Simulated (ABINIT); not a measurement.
# Pt (Fm-3m): phonons and their coupling to the electrons

Aim: phonons of metallic Pt (Fm-3m) and how strongly they couple to the electrons.

Method: DFT LDA, scalar-relativistic, plane waves, PseudoDojo norm-conserving pseudopotentials, in ABINIT 10.8.3.

**1. Starting point**

The structure is cubic, space group Fm-3m (No. 225). The conventional cell has a = 3.922 Å, b = 3.922 Å, c = 3.922 Å, α = 90.00°, β = 90.00°, γ = 90.00°. Pt has 12 Pt at 2.77 Å nearest.

**2. A probe with smearing**

A first run with smearing and empty bands tells whether the crystal has a gap, which decides between fixed occupations and smearing later on.

The input, probe.abi:

```
# ground state
tolvrs 1.0d-08
prtden 1
prtwf 1

# basis, mesh and filling
ecut 38.0
ngkpt 8 8 8
nshiftk 1
shiftk 0.0 0.0 0.0
istwfk *1
occopt 7
tsmear 0.005
nband 15
nstep 100
diemac 9.0
prtebands 0
prtgsr 0

# cell and atoms
acell 3*1.0 Angstrom
rprim 
    0.0 1.9609 1.9609
    1.9609 0.0 1.9609
    1.9609 1.9609 0.0
ntypat 1
znucl 78
natom 1
typat 1
xred 
    0.0 0.0 0.0
pp_dirpath "./pseudo"
pseudos "Pt.upf"
```

Run with:

```console
$ OMP_NUM_THREADS=1 mpirun -n 8 abinit probe.abi > probe.log
```

Numbers of over 12 decimals in the logs are rounded to 6 here.

probe.abo, the main output file:

```text
[banners, grids, parts of the stress and lines that vanish by symmetry left out]
- input  file    -> probe.abi
- output file    -> probe.abo
- root for input  files -> probei
[...]
Symmetries : space group Fm -3 m (#225); Bravais cF (face-center cubic)
[...]
mpw =        1158          nfft =       27000          nkpt =          29
[...]
== DATASET  1 ==================================================================
[...]
cutoff_energies: {ecut:  38.0, pawecutdg:  -1.0, }
[...]
ETOT  1  -130.63415580917    -1.306E+02 2.035E-01 8.534E+01
 ETOT  2  -130.67111399807    -3.696E-02 4.459E-02 6.131E+01
 ETOT  3  -130.68691745726    -1.580E-02 2.695E-03 8.935E-03
 ETOT  4  -130.68692077784    -3.321E-06 9.242E-04 3.784E-04
 ETOT  5  -130.68692085793    -8.009E-08 2.619E-04 8.846E-07
 ETOT  6  -130.68692085816    -2.269E-10 2.121E-04 5.796E-09
 At SCF step    6       vres2   =  5.80E-09 < tolvrs=  1.00E-08 =>converged.
[...]
sigma(1 1)=  2.76882885E-04  sigma(3 2)=  0.00000000E+00
  sigma(2 2)=  2.76882885E-04  sigma(3 1)=  0.00000000E+00
  sigma(3 3)=  2.76882885E-04  sigma(2 1)=  0.00000000E+00
[...]
convergence: {deltae: -2.269E-10, res2:  5.796E-09, residm:  2.121E-04, diffor: null, }
etotal    :  -1.30686921E+02
[...]
sigma(1 1)=  2.76882885E-04  sigma(3 2)=  0.00000000E+00
  sigma(2 2)=  2.76882885E-04  sigma(3 1)=  0.00000000E+00
  sigma(3 3)=  2.76882885E-04  sigma(2 1)=  0.00000000E+00
[...]
- sigma(1 1)=  8.14617572E+00  sigma(3 2)=  0.00000000E+00
- sigma(2 2)=  8.14617572E+00  sigma(3 1)=  0.00000000E+00
- sigma(3 3)=  8.14617572E+00  sigma(2 1)=  0.00000000E+00
[...]
fcart     -0.0000000000E+00 -0.0000000000E+00 -0.0000000000E+00
           strten      2.7688288487E-04  2.7688288487E-04  2.7688288487E-04
================================================================================

[key lines of the parts left out:]
pressure_GPa:  -8.1462E+00
```

Elapsed: 2.9 s, on 8 MPI ranks of Arm Neoverse V2, shared host.

Numbers from this step:

```yaml
volume_per_atom: 15.08 Å³
pressure: -8.146 GPa
gap_on_the_k_mesh: 0 eV
```

No gap opens on this mesh, so smearing is kept; the printed pressure holds the stress of the finite basis too.

**3. Relaxing the cell and atoms**

The harmonic expansion needs vanishing forces, and a free crystal bears no stress, so cell and atoms are brought to rest. Stress is more sensitive to the basis than forces are: the last 3 Ha under the cutoff are smoothed with ecutsm, and the cutoff is raised above that of the later runs.

The input, relax.abi:

```
# relaxation
ionmov 2
optcell 2
dilatmx 1.08
ntime 40
tolmxf 1.0d-05
tolvrs 1.0d-14
prtwf 0
prtden 0
chksymtnons 0

# basis, mesh and filling
ecut 47.0
ecutsm 3.0
ngkpt 12 12 12
nshiftk 1
shiftk 0.0 0.0 0.0
istwfk *1
occopt 7
tsmear 0.01
nband 15
nstep 100
diemac 1000000.0
prtebands 0
prtgsr 0

# cell and atoms
acell 3*1.0 Angstrom
rprim 
    0.0 1.9609 1.9609
    1.9609 0.0 1.9609
    1.9609 1.9609 0.0
ntypat 1
znucl 78
natom 1
typat 1
xred 
    0.0 0.0 0.0
pp_dirpath "./pseudo"
pseudos "Pt.upf"
```

Run with:

```console
$ OMP_NUM_THREADS=1 mpirun -n 8 abinit relax.abi > relax.log
```

relax.abo, the main output file:

```text
[banners, grids, parts of the stress and lines that vanish by symmetry left out]
- input  file    -> relax.abi
- output file    -> relax.abo
- root for input  files -> relaxi
[...]
Symmetries : space group Fm -3 m (#225); Bravais cF (face-center cubic)
[...]
mpw =        1996          nfft =       46656          nkpt =          72
[...]
== DATASET  1 ==================================================================
[...]
cutoff_energies: {ecut:  47.0, pawecutdg:  -1.0, }
[...]
ETOT  1  -130.63322275292    -1.306E+02 1.604E-01 1.342E+02
 ETOT  2  -130.67679780874    -4.358E-02 8.502E-03 7.834E+01
 ETOT  3  -130.68843664154    -1.164E-02 3.108E-02 1.626E-02
 ETOT  4  -130.68844438880    -7.747E-06 5.886E-03 8.138E-04
 ETOT  5  -130.68844448421    -9.541E-08 2.616E-03 5.928E-06
[...]
At SCF step    9       vres2   =  3.62E-16 < tolvrs=  1.00E-14 =>converged.
[...]
sigma(1 1)=  2.16233613E-04  sigma(3 2)=  0.00000000E+00
  sigma(2 2)=  2.16233613E-04  sigma(3 1)=  0.00000000E+00
  sigma(3 3)=  2.16233613E-04  sigma(2 1)=  0.00000000E+00
[...]
convergence: {deltae: -4.150E-12, res2:  3.617E-16, residm:  4.355E-04, diffor: null, }
etotal    :  -1.30688444E+02
[...]
ETOT  1  -130.68343479810    -1.307E+02 2.367E-02 3.846E+01
[...]
At SCF step    8       vres2   =  8.75E-15 < tolvrs=  1.00E-14 =>converged.
[...]
sigma(1 1)=  2.61129889E-05  sigma(3 2)=  0.00000000E+00
  sigma(2 2)=  2.61129889E-05  sigma(3 1)=  0.00000000E+00
  sigma(3 3)=  2.61129889E-05  sigma(2 1)=  0.00000000E+00
[...]
convergence: {deltae:  1.990E-13, res2:  8.750E-15, residm:  1.027E-05, diffor: null, }
etotal    :  -1.30688687E+02
[...]
ETOT  1  -130.68859528406    -1.307E+02 6.763E-05 6.967E-01
[...]
At SCF step    8       vres2   =  3.51E-17 < tolvrs=  1.00E-14 =>converged.
[...]
sigma(1 1)= -1.08788094E-06  sigma(3 2)=  0.00000000E+00
  sigma(2 2)= -1.08788094E-06  sigma(3 1)=  0.00000000E+00
  sigma(3 3)= -1.08788094E-06  sigma(2 1)=  0.00000000E+00
[...]
convergence: {deltae:  3.126E-12, res2:  3.508E-17, residm:  7.141E-06, diffor: null, }
etotal    :  -1.30688690E+02
[...]
ETOT  1  -130.68868994365    -1.307E+02 6.051E-06 1.111E-03
[...]
ETOT  6  -130.68869009487     6.253E-13 3.680E-06 2.418E-14
 ETOT  7  -130.68869009487    -2.302E-12 2.082E-06 3.906E-17
 At SCF step    7       vres2   =  3.91E-17 < tolvrs=  1.00E-14 =>converged.
[...]
sigma(1 1)=  5.03364840E-09  sigma(3 2)=  0.00000000E+00
  sigma(2 2)=  5.03364839E-09  sigma(3 1)=  0.00000000E+00
  sigma(3 3)=  5.03364839E-09  sigma(2 1)=  0.00000000E+00
[...]
convergence: {deltae: -2.302E-12, res2:  3.906E-17, residm:  2.082E-06, diffor: null, }
etotal    :  -1.30688690E+02
[...]
At Broyd/MD step   4, gradients are converged :
[...]
sigma(1 1)=  5.03364840E-09  sigma(3 2)=  0.00000000E+00
  sigma(2 2)=  5.03364839E-09  sigma(3 1)=  0.00000000E+00
  sigma(3 3)=  5.03364839E-09  sigma(2 1)=  0.00000000E+00
[...]
- sigma(1 1)=  1.48095049E-04  sigma(3 2)=  0.00000000E+00
- sigma(2 2)=  1.48095049E-04  sigma(3 1)=  0.00000000E+00
- sigma(3 3)=  1.48095049E-04  sigma(2 1)=  0.00000000E+00
[...]
fcart     -0.0000000000E+00 -0.0000000000E+00 -0.0000000000E+00
           strten      5.0336484009E-09  5.0336483939E-09  5.0336483870E-09
================================================================================

[key lines of the parts left out:]
pressure_GPa:  -1.4810E-04
Total energy (etotal) [Ha]= -1.30688690094871E+02
```

Elapsed: 26 s, on 8 MPI ranks.

Step by step:

| step | energy less that of the first step (eV) | largest force (eV/Å) | volume (Å³) |
| --- | --- | --- | --- |
| 1 | 0.0000 | 0.0000 | 15.08 |
| 2 | -0.0066 | 0.0000 | 14.79 |
| 3 | -0.0067 | 0.0000 | 14.75 |
| 4 | -0.0067 | 0.0000 | 14.75 |

| conventional cell, symmetrised | before | after | change |
| --- | --- | --- | --- |
| a (Å) | 3.922 | 3.893 | -0.7 % |
| b (Å) | 3.922 | 3.893 | -0.7 % |
| c (Å) | 3.922 | 3.893 | -0.7 % |
| volume (Å³/atom) | 15.08 | 14.75 | -2.2 % |

The relaxed structure:

```
Pt
1.0
     0.00000    1.94654    1.94654
     1.94654    0.00000    1.94654
     1.94654    1.94654    0.00000
Pt
1
Direct
  0.00000 0.00000 0.00000
```

Read from the output:

- volume per atom: 14.75 Å³
- pressure: -1.48e-4 GPa

The volume changes by -2.2 % in this run and stands -2.2 % from the first cell.

**4. Ground state**

First-order wavefunctions inherit every error of the ground state, hence the very tight tolvrs. Smearing stays on, as the first look found no gap above 0.3 eV.

The input, gs.abi:

```
# ground state
tolvrs 1.0d-16
prtden 1
prtwf 1

# basis, mesh and filling
ecut 38.0
ngkpt 12 12 12
nshiftk 1
shiftk 0.0 0.0 0.0
istwfk *1
occopt 7
tsmear 0.01
nband 15
nstep 100
diemac 1000000.0
prtebands 0
prtgsr 0

# cell and atoms
acell 3*1.0 Angstrom
rprim 
    0.0 1.946538978 1.946538978
    1.946538978 0.0 1.946538978
    1.946538978 1.946538978 0.0
ntypat 1
znucl 78
natom 1
typat 1
xred 
    0.0 0.0 0.0
pp_dirpath "./pseudo"
pseudos "Pt.upf"
```

Run with:

```console
$ OMP_NUM_THREADS=1 mpirun -n 8 abinit gs.abi > gs.log
```

gs.abo, the main output file:

```text
[banners, grids, parts of the stress and lines that vanish by symmetry left out]
- input  file    -> gs.abi
- output file    -> gs.abo
- root for input  files -> gsi
[...]
Symmetries : space group Fm -3 m (#225); Bravais cF (face-center cubic)
[...]
mpw =        1139          nfft =       27000          nkpt =          72
[...]
== DATASET  1 ==================================================================
[...]
cutoff_energies: {ecut:  38.0, pawecutdg:  -1.0, }
[...]
ETOT  1  -130.63784010473    -1.306E+02 1.506E-01 7.880E+01
 ETOT  2  -130.67675755567    -3.892E-02 1.073E-02 4.670E+01
 ETOT  3  -130.68852950043    -1.177E-02 1.083E-02 1.290E-03
 ETOT  4  -130.68853241199    -2.912E-06 6.087E-03 2.846E-04
 ETOT  5  -130.68853246881    -5.682E-08 3.154E-03 4.294E-07
[...]
ETOT  9  -130.68853246892     2.785E-12 3.122E-04 8.352E-16
 ETOT 10  -130.68853246892     4.832E-13 8.803E-04 3.957E-20
 At SCF step   10       vres2   =  3.96E-20 < tolvrs=  1.00E-16 =>converged.
[...]
sigma(1 1)=  2.72883873E-05  sigma(3 2)=  0.00000000E+00
  sigma(2 2)=  2.72883873E-05  sigma(3 1)=  0.00000000E+00
  sigma(3 3)=  2.72883873E-05  sigma(2 1)=  0.00000000E+00
[...]
convergence: {deltae:  4.832E-13, res2:  3.957E-20, residm:  8.803E-04, diffor: null, }
etotal    :  -1.30688532E+02
[...]
sigma(1 1)=  2.72883873E-05  sigma(3 2)=  0.00000000E+00
  sigma(2 2)=  2.72883873E-05  sigma(3 1)=  0.00000000E+00
  sigma(3 3)=  2.72883873E-05  sigma(2 1)=  0.00000000E+00
[...]
- sigma(1 1)=  8.02852072E-01  sigma(3 2)=  0.00000000E+00
- sigma(2 2)=  8.02852072E-01  sigma(3 1)=  0.00000000E+00
- sigma(3 3)=  8.02852072E-01  sigma(2 1)=  0.00000000E+00
[...]
fcart     -0.0000000000E+00 -0.0000000000E+00 -0.0000000000E+00
           strten      2.7288387274E-05  2.7288387274E-05  2.7288387274E-05
================================================================================

[key lines of the parts left out:]
pressure_GPa:  -8.0285E-01
```

Wall time 6.1 s (8 MPI ranks).

This step gave:

| Property | Result |
| --- | --- |
| pressure | -0.8029 GPa |

The cell stands at -0.80 GPa: the relaxation ran with a smoothed and higher cutoff, and the difference is a stress of the finite basis.

(Continued in part 2 of 5.)

[Host names and launcher messages were left out of these logs when they were recorded.]

[Logs are printed without paths, hosts, clocks, repeated set-up lines and the standing remarks that a program may print on its own settings, such as how far it seeks lower states.]

[Hosts, paths, dates, database ids (printed as entryN), source tags and the programs' standing remarks are cut or masked in the printed files.]
